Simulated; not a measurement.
# Lattice dynamics of GaSb (F-43m)

Aim: the vibrations of GaSb (F-43m), their spectra, and whether the structure is stable.

Main program and level: unnamed code; DFT PBEsol, scalar-relativistic, plane waves, PAW.

The database entry behind the starting cell differs from later determinations by our own check (about 0.4 % long), so it need not match the best structure at ambient conditions.

### Step 1. The starting structure

Symmetry: F-43m, No. 216, cubic system. Conventional cell: a = 6.118 Å, b = 6.118 Å, c = 6.118 Å, α = 90.00°, β = 90.00°, γ = 90.00°. Nearest to Ga lie 4 Sb at 2.65 Å. Nearest to Sb lie 4 Ga at 2.65 Å. Farther neighbours are not listed.

### Step 2. Bringing the structure to rest

Harmonic phonons are second derivatives at a point where the forces vanish, and they are wanted at zero stress, so atoms and cell are relaxed first.

The input, input.yaml:

```yaml
crystal:
  lattice:
    - [0.0, 3.059, 3.059]
    - [3.059, 0.0, 3.059]
    - [3.059, 3.059, 0.0]
  atoms:
    - { symbol: Ga, position: [0.0, 0.0, 0.0] }
    - { symbol: Sb, position: [0.25, 0.25, 0.25] }
kpoints:
  mp_grid: { grid: [14, 14, 14] }
hamiltonian:
  xc: pbesol
scf:
  occupations: { method: gaussian, width: 0.1 }
output:
  forces: true
  stress: true
  eigenvalues: true
  write_density: true
  write_potential: true
  elf: true
  volumetric_format: npy
relax:
  adjacent_minimum: "off"
  f_tol: 0.005
  max_steps: 80
  cell: { stress_tol: 0.05 }
```

Launch:

```bash
> dft run input.yaml --threads 4 --pin off --max-ram 8192MiB --backend cpu --events-out ev --progress --plain --runs-dir out
```

Numbers of over 12 decimals in the logs are rounded to 6 here.

The program printed:

```text
Engine: dft, x86_64-unknown-linux-gnu
Pseudopotentials: kind: paw
Pseudopotential: Ga, paw, valence charge 13, recommended cutoff 420 eV (normal), Ga.paw
Pseudopotential: Sb, paw, valence charge 15, recommended cutoff 420 eV (normal), Sb.paw
Functional definition: PBEsol
  exchange = pbesol_x
  correlation = pbesol_c
Crystal: 2 atoms, lattice volume = 57.249 Å³
Basis set: ecut = 420 eV, 1139 PW (Γ), exchange–correlation on 60×60×60 points (8 copies of the dense FFT grid, shifted against one another)
Bands: 18, of which v1, the nominal top of the filled ones, is band 14 counted from 1 (13 counted from 0)
Symmetry: 24 space group operations
Space group: F-43m (ITA 216), of the structure as read, at distance tolerance 3.9e-5 Å
k-points: 104 of 2744 (time reversal used)
Non-local potential: Ga, projectors of the file, l = 0: 2, l = 1: 2, l = 2: 3, l = 3: 1
Non-local potential: Sb, projectors of the file, l = 0: 2, l = 1: 2, l = 2: 2, l = 3: 2
PAW form: soft (Blöchl's): semilocal exchange-correlation on the pseudo side does not see the compensation charge
PAW frozen core: Ga, regenerated for the run's functional, and the local potential with it (the file was generated under x = pbe(κ = 0.804, μ = 0.219515), c = pbe(β = 0.066725))
PAW frozen core: Sb, regenerated for the run's functional, and the local potential with it (the file was generated under x = pbe(κ = 0.804, μ = 0.219515), c = pbe(β = 0.066725))
PAW one-centre angular grid: Ga, 590 points (default); XC on 64 Gauss nodes
PAW one-centre angular grid: Sb, 590 points (default); XC on 64 Gauss nodes
Initial density: superposition of atomic densities (neutral atoms: chi_scale 0, normalization atom), corrected by the library's trained network
Initial wavefunctions: pseudopotential atomic-orbital guess
Functional: x = pbesol(κ = 0.804, μ = 0.123457), c = pbesol(β = 0.046)
SCF iter   1: F=—  HF=-10151.537757 eV  |F-HF|=—  |Δ(HF+E_count)|=         —  Δρ=2.63e-3  dr2=5.32e-3  ethr=1.77e-3  ⟨swp⟩=5.8  Hψ=9323  notcnv=0
preconditioner: auto → none  [insulator: Δε(μ)=0.338 eV  Ē_g=14.503 eV  σ=0.100 eV  W_gap=0.82  n_scr=14 (ndim 8)  ℏωp=20.8 eV  f_vac=0.091  D(μ)=0.02/eV (n_scr^D=0)  ε∞_Penn≈3.1]
SCF iter   2: F=—  HF=-10151.534752 eV  |F-HF|=—  |Δ(HF+E_count)|=   3.01e-3  Δρ=1.15e-3  dr2=5.95e-4  ethr=1.90e-5  ⟨swp⟩=2.0  Hψ=3577  notcnv=0
SCF iter   3: F=—  HF=-10151.534914 eV  |F-HF|=—  |Δ(HF+E_count)|=   1.62e-4  Δρ=2.90e-4  dr2=4.33e-5  ethr=2.13e-6  ⟨swp⟩=2.6  Hψ=3134  notcnv=0
SCF iter   4: F=—  HF=-10151.534923 eV  |F-HF|=—  |Δ(HF+E_count)|=   9.30e-6  Δρ=1.83e-4  dr2=1.25e-5  ethr=1.55e-7  ⟨swp⟩=2.2  Hψ=2940  notcnv=0
SCF iter   5: F=—  HF=-10151.534920 eV  |F-HF|=—  |Δ(HF+E_count)|=   3.12e-6  Δρ=3.90e-5  dr2=5.76e-7  ethr=4.47e-8  ⟨swp⟩=2.0  Hψ=2809  notcnv=0
SCF iter   6: F=-10151.534920 eV  HF=-10151.534920 eV  |F-HF|=1.88e-8  |Δ(HF+E_count)|=   4.64e-7  Δρ=5.97e-6  dr2=1.89e-8  ethr=3.57e-10  ⟨swp⟩=10.3  Hψ=14470  notcnv=0
SCF 1 converged in 6 iterations: F = -10151.534920 eV  dr2 = 1.89e-8
  greatest PAW one-centre occupation: 0.996 electrons in one spin orbital (limit 2), on the Sb atom at site 1 (counted from 0), in its partial waves of l = 2
relax step   1: F+E_penalty+E_count = -10151.53492018 eV  Δ(F+E_penalty+E_count) = +0.000e0 eV  max|allowed force component| = 1.712e-16 eV/Å  Δτ_max = 0.0000 Å  P = -0.170 GPa  Ω = 57.249 Å³  (6 SCF iters, dr2 threshold 1.00e-7 eV, accepted)
Crystal: 2 atoms, lattice volume = 56.999 Å³
Initial density: handed on by an earlier stage of this run
Initial wavefunctions: those handed on with the density
iter 1 solved again at ethr=6.53e-8 eV; its pass at ethr=3.10e-3 eV (dr2=1.83e-5 eV) is discarded
SCF iter   1: F=—  HF=-10151.535065 eV  |F-HF|=—  |Δ(HF+E_count)|=         —  Δρ=1.46e-4  dr2=1.46e-5  ethr=6.53e-8  ⟨swp⟩=3.4  Hψ=11417  notcnv=0
preconditioner: auto → none  [insulator: Δε(μ)=0.349 eV  Ē_g=14.545 eV  σ=0.100 eV  W_gap=0.80  n_scr=14 (ndim 8)  ℏωp=20.9 eV  f_vac=0.077  D(μ)=0.02/eV (n_scr^D=0)  ε∞_Penn≈3.1]
SCF iter   2: F=—  HF=-10151.535063 eV  |F-HF|=—  |Δ(HF+E_count)|=   2.00e-6  Δρ=6.71e-5  dr2=2.63e-6  ethr=5.20e-8  ⟨swp⟩=1.0  Hψ=1872  notcnv=0
SCF iter   3: F=—  HF=-10151.535063 eV  |F-HF|=—  |Δ(HF+E_count)|=   3.26e-7  Δρ=1.54e-5  dr2=1.61e-7  ethr=9.38e-9  ⟨swp⟩=3.0  Hψ=2804  notcnv=0
SCF iter   4: F=-10151.535063 eV  HF=-10151.535063 eV  |F-HF|=4.39e-9  |Δ(HF+E_count)|=   7.18e-8  Δρ=5.46e-6  dr2=1.29e-8  ethr=2.58e-10  ⟨swp⟩=9.6  Hψ=13443  notcnv=0
SCF 2 converged in 4 iterations: F = -10151.535063 eV  dr2 = 1.29e-8
relax step   2: F+E_penalty+E_count = -10151.53506291 eV  Δ(F+E_penalty+E_count) = -1.427e-4 eV  max|allowed force component| = 2.776e-17 eV/Å  Δτ_max = 0.0000 Å  P = +0.054 GPa  Ω = 56.999 Å³  energy of the carried Pulay correction = +5.179e-5 eV  (4 SCF iters, dr2 threshold 7.22e-8 eV, accepted)
Crystal: 2 atoms, lattice volume = 57.059 Å³
iter 1 solved again at ethr=4.14e-9 eV; its pass at ethr=3.10e-3 eV (dr2=1.16e-6 eV) is discarded
SCF iter   1: F=—  HF=-10151.535061 eV  |F-HF|=—  |Δ(HF+E_count)|=         —  Δρ=3.42e-5  dr2=8.71e-7  ethr=4.14e-9  ⟨swp⟩=3.3  Hψ=11310  notcnv=0
preconditioner: auto → none  [insulator: Δε(μ)=0.354 eV  Ē_g=14.539 eV  σ=0.100 eV  W_gap=0.82  n_scr=14 (ndim 8)  ℏωp=20.9 eV  f_vac=0.077  D(μ)=0.02/eV (n_scr^D=0)  ε∞_Penn≈3.1]
SCF iter   2: F=—  HF=-10151.535061 eV  |F-HF|=—  |Δ(HF+E_count)|=   9.42e-7  Δρ=1.55e-5  dr2=1.46e-7  ethr=3.11e-9  ⟨swp⟩=1.0  Hψ=1875  notcnv=0
SCF iter   3: F=—  HF=-10151.535061 eV  |F-HF|=—  |Δ(HF+E_count)|=   1.12e-8  Δρ=4.83e-6  dr2=1.43e-8  ethr=5.22e-10  ⟨swp⟩=2.0  Hψ=2809  notcnv=0
SCF iter   4: F=-10151.535061 eV  HF=-10151.535061 eV  |F-HF|=5.82e-11  |Δ(HF+E_count)|=   7.92e-9  Δρ=1.35e-6  dr2=7.62e-10  ethr=2.64e-11  ⟨swp⟩=7.8  Hψ=10649  notcnv=0
SCF 3 converged in 4 iterations: F = -10151.535061 eV  dr2 = 7.62e-10
relax step   3: F+E_penalty+E_count = -10151.53506055 eV  Δ(F+E_penalty+E_count) = +2.355e-6 eV  max|allowed force component| = 4.163e-17 eV/Å  Δτ_max = 0.0000 Å  P = -0.000 GPa  Ω = 57.059 Å³  energy of the carried Pulay correction = +3.925e-5 eV  (4 SCF iters, dr2 threshold 7.40e-9 eV, accepted)
Initial wavefunctions: pseudopotential atomic-orbital guess (no wavefunctions were taken with the density)
iter 1 solved again at ethr=5.09e-7 eV; its pass at ethr=3.10e-3 eV (dr2=1.42e-4 eV) is discarded
SCF iter   1: F=—  HF=-10151.535020 eV  |F-HF|=—  |Δ(HF+E_count)|=         —  Δρ=3.50e-6  dr2=2.11e-9  ethr=5.09e-7  ⟨swp⟩=2.5  Hψ=13756  notcnv=0
eigensolver tolerance schedule: the retry pair's looser diagonalisation over-reported the residual by 67383.75 of it (diagonalisation noise at an unbounded share of the residual, at the tolerance the schedule requests for it); recorded, not acted on — ethr = c·dr2/N_el stays at c = 1.0e-1
preconditioner: auto → none  [insulator: Δε(μ)=0.354 eV  Ē_g=14.540 eV  σ=0.100 eV  W_gap=0.82  n_scr=14 (ndim 8)  ℏωp=20.9 eV  f_vac=0.077  D(μ)=0.02/eV (n_scr^D=0)  ε∞_Penn≈3.1]
SCF iter   2: F=—  HF=-10151.535020 eV  |F-HF|=—  |Δ(HF+E_count)|=   1.88e-7  Δρ=2.52e-6  dr2=1.54e-9  ethr=7.55e-12  ⟨swp⟩=3.9  Hψ=5178  notcnv=0
SCF iter   3: F=—  HF=-10151.535020 eV  |F-HF|=—  |Δ(HF+E_count)|=  4.47e-10  Δρ=7.32e-7  dr2=1.72e-10  ethr=5.51e-12  ⟨swp⟩=2.0  Hψ=2289  notcnv=0
SCF iter   4: F=-10151.535020 eV  HF=-10151.535020 eV  |F-HF|=5.46e-12  |Δ(HF+E_count)|=  6.00e-11  Δρ=1.54e-7  dr2=6.44e-12  ethr=1.00e-12  ⟨swp⟩=5.0  Hψ=9947  notcnv=0
SCF 4 converged in 4 iterations: F = -10151.535020 eV  dr2 = 6.44e-12
relax step   4: F+E_penalty+E_count = -10151.53501962 eV  Δ(F+E_penalty+E_count) = +4.093e-5 eV  max|allowed force component| = 5.262e-17 eV/Å  Δτ_max = 0.0000 Å  P = +0.000 GPa  Ω = 57.059 Å³  stress off target by 5.89e-5 GPa  SCF on the basis re-selected at this cell (its energy is not comparable with the rows above)  (4 SCF iters)
basis re-selected at this cell: Δ(F+E_penalty+E_count) = +4.093e-5 eV, ΔP = +0.000 GPa vs the last step (what re-selecting the basis moved, of the pressure what is left beyond the Pulay correction that the steps carried, after the strain that the cell walked since its last selection, with what the two solves' SCF thresholds leave and, on support functions, any second-order correction that the steps lacked; it is no m [...]
SCF converged after 4 iterations
Free energy (F): -10151.535020 eV
Harris-Foulkes:  -10151.535020 eV  (|F-HF|=5.46e-12)
Internal energy: -10151.534924 eV  (E = F + TS)
E sigma→0 (E₀):  -10151.534972 eV
Entropy (-TS):   -0.000096 eV (-0.048 meV/atom)
Fermi energy:    7.674381 eV
--- Per-component energies (eV) ---
  E_band       = -263.567145
  E_kinetic    = 323.624560
  E_local      = -3912.262311  (includes V_loc(G=0)·N_el)
  E_nonlocal   = 790.169071
  E_hartree    = 1797.866004
  E_xc         = -205.843774
  E_vxc        = -154.537866  (∫ρ·V_xc dr)
  E_paw        = -6449.599428  (= ΣΔE_a)
  E_vpaw       = -906.292454  (= ΣTr[D̂ρ^β])
  E_aug_tail   = -0.000104  (compensation charges beyond the density's cutoff)
  E_ewald      = -2496.683778
  E_core_change = 1.194835  (= ΣΔE_core)
  E_smearing   = -0.000096  (= −TS)
  E_closure    = -0.000000  (closes the sum)
  Σ components = -10151.535020   (vs F -10151.535020, Δ=0.00e0)
--- Forces (eV/Å), atoms counted from 1 ---
  atom   1  Ga     0.00000000     0.00000000    -0.00000000
  atom   2  Sb    -0.00000000    -0.00000000     0.00000000
  max |Σ_I F_I| component: 4.63e-17 eV/Å
--- Stress (GPa, compression-positive) ---
        0.000059       0.000000       0.000000
       -0.000000       0.000059       0.000000
        0.000000       0.000000       0.000059
  P = ⅓ Tr σ = 0.0001 GPa (0.001 kbar)
--- Band table (eV; the first three rows and the last of 104) ---
  k-point 0: bands = [... 10 lower, -3.9210, 7.6061, 7.6061, 7.6061, 7.6084, 10.3756, 10.3756, 10.3756]
  k-point 1: bands = [... 10 lower, -3.8680, 6.4816, 7.5128, 7.5128, 8.4091, 10.5038, 10.5038, 10.5475]
  k-point 2: bands = [... 10 lower, -3.7115, 5.2795, 7.2884, 7.2884, 8.6160, 10.8079, 10.8079, 11.2114]
  k-point 103: bands = [... 10 lower, -1.4173, 0.9103, 4.2548, 4.4674, 10.9220, 11.2205, 12.6689, 12.7116]
--- Relaxed structure (3 steps of the walk, 3 accepted, 1 SCFs on fresh bases) ---
  F+E_penalty+E_count = -10151.53501962 eV   max|allowed force component| = 5.262e-17 eV/Å   (the final SCF, on the basis selected at the relaxed cell)
  cell:  # Å, volume = 57.0591 Å³
    - [0, 3.055613, 3.055613]
    - [3.055613, 0, 3.055613]
    - [3.055613, 3.055613, 0]
  atoms:
    - { symbol: Ga, position: [0, 0, 0] }
    - { symbol: Sb, position: [0.25, 0.25, 0.25] }
```

The job ended after 13 s (4 threads of Intel Xeon at 2.60GHz (Ice Lake), shared host; peak memory 0.52 GiB; 48 s of CPU time).

The steps of the relaxation:

| step | energy less that of the first step (eV) | largest force component (eV/Å) | pressure (GPa) | volume (Å³) |
| --- | --- | --- | --- | --- |
| 1 | 0.0000 | 0.0000 | -0.17 | 57.25 |
| 2 | -0.0001 | 0.0000 | 0.05 | 57.00 |
| 3 | -0.0001 | 0.0000 | 0.00 | 57.06 |
| 4* | -0.0001 | 0.0000 | 0.00 | 57.06 |

Relaxation steps marked * repeat the geometry before them on a plane-wave basis chosen anew for their cell, so energy and pressure can jump there.

Forces are held to the 24 operations that the run works with; a distortion that breaks them can't arise in this run.

| conventional cell, symmetrised | before | after | change |
| --- | --- | --- | --- |
| a (Å) | 6.118 | 6.111 | -0.1 % |
| b (Å) | 6.118 | 6.111 | -0.1 % |
| c (Å) | 6.118 | 6.111 | -0.1 % |
| volume (Å³/atom) | 28.62 | 28.53 | -0.3 % |

The relaxed structure:

```xyz
2
Lattice="0.0000 3.0556 3.0556 3.0556 0.0000 3.0556 3.0556 3.0556 0.0000" Properties=species:S:1:pos:R:3 pbc="T T T"
Ga    0.0000    0.0000    0.0000
Sb    1.5278    1.5278    1.5278
```

This step gave:

```yaml
pressure: 5.89e-5 GPa
volume_per_atom: 28.53 Å³
gap_on_the_k_mesh: 0 eV
```

ELF in the ac plane of a cell with a along [110], b along [-110] and c along [001] of the cube at fractional y = 0.000, with atoms of Ga and Sb within 0.2 Å of it. It is the smooth field of the valence electrons, not physical close to the nuclei.

Ten even steps from '_' (0.00) to '@' (0.63), each cell a mean:
```
__::==%%@@%%##%%@@**--..__::==%%@@%%##%%@@**--..
--==##@@##++++**@@@@++----==##@@##++++**@@@@++--
==**@@%%==::..--**@@%%++==**@@%%==::..--**@@%%++
++##@@**::____..++%%%%++++##@@**::____..++%%%%++
::++##**--____..++##**--::++##**--____..++##**--
..::****++----==****==....::****++----==****==..
__..==**##******##++::____..==**##******##++::__
____..==**######++::________..==**######++::____
______..::--==--..____________..::--==--..______
__________....____________________....__________
....__________________......__________________..
--::..____________..::----::..____________..::--
++==--..________..::====++==--..________..::====
======--..____..::============--..____..::======
..--====--::::::====--::..--====--::::::====--::
::..==++**********==::__::..==++**********==::__
```
Columns run along a (8.6 Å), rows up along c (6.1 Å), edges of the conventional cell, whose origin can differ from the input's. Atoms in or near the plane, at fractional coordinates: Ga at (0.50, 0.00), Ga at (0.00, 0.00), Sb at (0.75, 0.75), Sb at (0.25, 0.75).

Electrostatic potential energy in the ac plane of a cell with a along [110], b along [-110] and c along [001] of the cube at fractional y = 0.000, with atoms of Ga and Sb within 0.2 Å of it. With pseudopotentials it is smooth inside the atoms' cores, unlike the true potential.

Values in eV, 9 rows by 16 columns, each cell a mean:
```
-15  -7   4  -1  -2   3  -2 -14 -15  -7   4  -1  -2   3  -2 -14
  2   5  -7 -19 -19 -13   3   3   2   5  -7 -19 -19 -13   3   3
 10   7 -10 -19 -19 -15   4  10  10   7 -10 -19 -19 -15   4  10
 11  10   4  -7  -9   0   9  11  11  10   4  -7  -9   0   9  11
 11  11  10   9   9  10  11  11  11  11  10   9   9  10  11  11
 11  11  11  11  11  11  11  11  11  11  11  11  11  11  11  11
 10  10  11  11  11  11  11  10  10  10  11  11  11  11  11  10
 -3   4  10  11  11  10   7  -1  -3   4  10  11  11  10   7  -1
-16  -9   7  10  10   8  -4 -15 -16  -9   7  10  10   8  -4 -15
```
Columns run along a (8.6 Å; values clipped at the 3rd and 97th percentile), rows up along c (6.1 Å), edges of the conventional cell, whose origin can differ from the input's. Atoms in or near the plane, at fractional coordinates: Ga at (0.50, 0.00), Ga at (0.00, 0.00), Sb at (0.75, 0.75), Sb at (0.25, 0.75).

Valence density in the ac plane of a cell with a along [110], b along [-110] and c along [001] of the cube at fractional y = 0.000, with atoms of Ga and Sb within 0.2 Å of it. It is the smooth field of the valence electrons, not physical close to the nuclei.

Values in e/Å³, 9 rows by 16 columns, each cell a mean:
```
 9  1  0  0  0  0  1  5  9  1  0  0  0  0  1  5
 0  0  1  5  7  1  0  0  0  0  1  5  7  1  0  0
 0  0  1  8 11  2  0  0  0  0  1  8 11  2  0  0
 0  0  0  1  1  0  0  0  0  0  0  1  1  0  0  0
 0  0  0  0  0  0  0  0  0  0  0  0  0  0  0  0
 0  0  0  0  0  0  0  0  0  0  0  0  0  0  0  0
 0  0  0  0  0  0  0  0  0  0  0  0  0  0  0  0
 0  0  0  0  0  0  0  0  0  0  0  0  0  0  0  0
17  1  0  0  0  0  0 10 17  1  0  0  0  0  0 10
```
Columns run along a (8.6 Å), rows up along c (6.1 Å), edges of the conventional cell, whose origin can differ from the input's. Atoms in or near the plane, at fractional coordinates: Ga at (0.50, 0.00), Ga at (0.00, 0.00), Sb at (0.75, 0.75), Sb at (0.25, 0.75).

In this step the volume went from 28.62 to 28.53 Å³/atom.

[end of part 1 of 2]

[Logs are printed without paths, hosts, clocks, repeated set-up lines and the standing remarks that a program may print on its own settings, such as how far it seeks lower states.]

[Hosts, paths, dates, database ids (printed as entryN), source tags and the programs' standing remarks are cut or masked in the printed files.]
